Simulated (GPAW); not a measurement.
Two runs for the O K edge of atom 3 in IrO2 (P4_2/mnm). Run A: GPAW, PBE, excited-electron core hole (neutral cell), 12-atom cell with 5.5 Å between holes, 7×7×7 k points, dipole transitions, Gaussian full width 0.9 eV up to 4 eV, rising linearly to 3.5 eV at 25 eV, without spin-orbit coupling. Run B differs in one choice.

Energy from the lowest empty level; intensity scaled to a mean of 1 over the first 20 eV:

| E (eV) | A | B |
| --- | --- | --- |
| -2.0 | 0.00 | 0.00 |
| -1.5 | 0.00 | 0.00 |
| -1.0 | 0.00 | 0.00 |
| -0.5 | 0.04 | 0.04 |
| 0.0 | 0.19 | 0.22 |
| 0.5 | 0.36 | 0.55 |
| 1.0 | 0.82 | 1.22 |
| 1.5 | 1.55 | 1.82 |
| 2.0 | 2.02 | 2.28 |
| 2.5 | 2.62 | 2.85 |
| 3.0 | 2.73 | 2.34 |
| 3.5 | 1.82 | 1.22 |
| 4.0 | 0.90 | 0.54 |
| 4.5 | 0.42 | 0.27 |
| 5.0 | 0.25 | 0.18 |
| 5.5 | 0.20 | 0.21 |
| 6.0 | 0.26 | 0.33 |
| 6.5 | 0.40 | 0.52 |
| 7.0 | 0.63 | 0.80 |
| 7.5 | 0.97 | 1.19 |
| 8.0 | 1.39 | 1.59 |
| 8.5 | 1.73 | 1.83 |
| 9.0 | 1.82 | 1.81 |
| 9.5 | 1.70 | 1.63 |
| 10.0 | 1.53 | 1.40 |
| 10.5 | 1.38 | 1.18 |
| 11.0 | 1.25 | 1.05 |
| 11.5 | 1.15 | 1.06 |
| 12.0 | 1.15 | 1.17 |
| 12.5 | 1.20 | 1.27 |
| 13.0 | 1.22 | 1.24 |
| 13.5 | 1.15 | 1.12 |
| 14.0 | 1.02 | 0.97 |
| 14.5 | 0.86 | 0.81 |
| 15.0 | 0.72 | 0.69 |
| 15.5 | 0.61 | 0.59 |
| 16.0 | 0.54 | 0.53 |
| 16.5 | 0.49 | 0.48 |
| 17.0 | 0.46 | 0.45 |
| 17.5 | 0.44 | 0.43 |
| 18.0 | 0.42 | 0.42 |
| 18.5 | 0.42 | 0.43 |
| 19.0 | 0.43 | 0.46 |
| 19.5 | 0.47 | 0.51 |
| 20.0 | 0.52 | 0.57 |
| 20.5 | 0.58 | 0.63 |
| 21.0 | 0.63 | 0.68 |
| 21.5 | 0.67 | 0.70 |
| 22.0 | 0.69 | 0.70 |
| 22.5 | 0.69 | 0.69 |
| 23.0 | 0.67 | 0.67 |
| 23.5 | 0.66 | 0.67 |
| 24.0 | 0.66 | 0.68 |
| 24.5 | 0.67 | 0.70 |
| 25.0 | 0.69 | 0.73 |
| 25.5 | 0.71 | 0.74 |
| 26.0 | 0.72 | 0.75 |
| 26.5 | 0.73 | 0.75 |
| 27.0 | 0.72 | 0.75 |
| 27.5 | 0.72 | 0.75 |
| 28.0 | 0.71 | 0.76 |
| 28.5 | 0.72 | 0.77 |
| 29.0 | 0.73 | 0.80 |
| 29.5 | 0.75 | 0.83 |
| 30.0 | 0.78 | 0.87 |
| 30.5 | 0.82 | 0.91 |
| 31.0 | 0.86 | 0.96 |
| 31.5 | 0.91 | 1.00 |
| 32.0 | 0.95 | 1.04 |

Question: What was changed?
a) the volume of the cell
b) the k mesh of the field
c) the broadening
d) the size of the supercell

(a): run B changes the volume scale from 1 to 1.06. Against the first run the r.m.s. difference is 15 %. A shift of -0.2 eV leaves 5 %. The highest intensity below 16 eV goes from 2.8 eV (2.84) to 2.6 eV (2.86). Other settings could leave a like mark; this is the one that was changed.

Run times and hardware (GPAW, PBE, IrO2, cutoff 500 eV), all on 4 MPI ranks of Arm Neoverse V1, shared host:

| run | atoms | k-mesh | spectrum's k-mesh | empty bands | core hole | wall time |
| --- | --- | --- | --- | --- | --- | --- |
| SCF | 6 | 6×6×8 | – | – | – | 22 s |
| core-level spectrum | 12 | 5×5×5 | 7×7×7 | 99 | XCH | 6 min |
| core-level spectrum | 12 | 5×5×5 | 7×7×7 | 104 | XCH | 6.7 min |

[Hosts, paths, dates, database ids (printed as entryN), source tags and the programs' standing remarks are cut or masked in the printed files.]

[Lists of maxima count a maximum above −3 eV only where it reaches 4 % of the highest in the window and stands out from its surroundings by 2 % of it (1.5 % where it reaches 55 %); shoulders and weaker maxima are passed over, and of the rest the first, up to two pre-edge ones and the few strongest are named.]
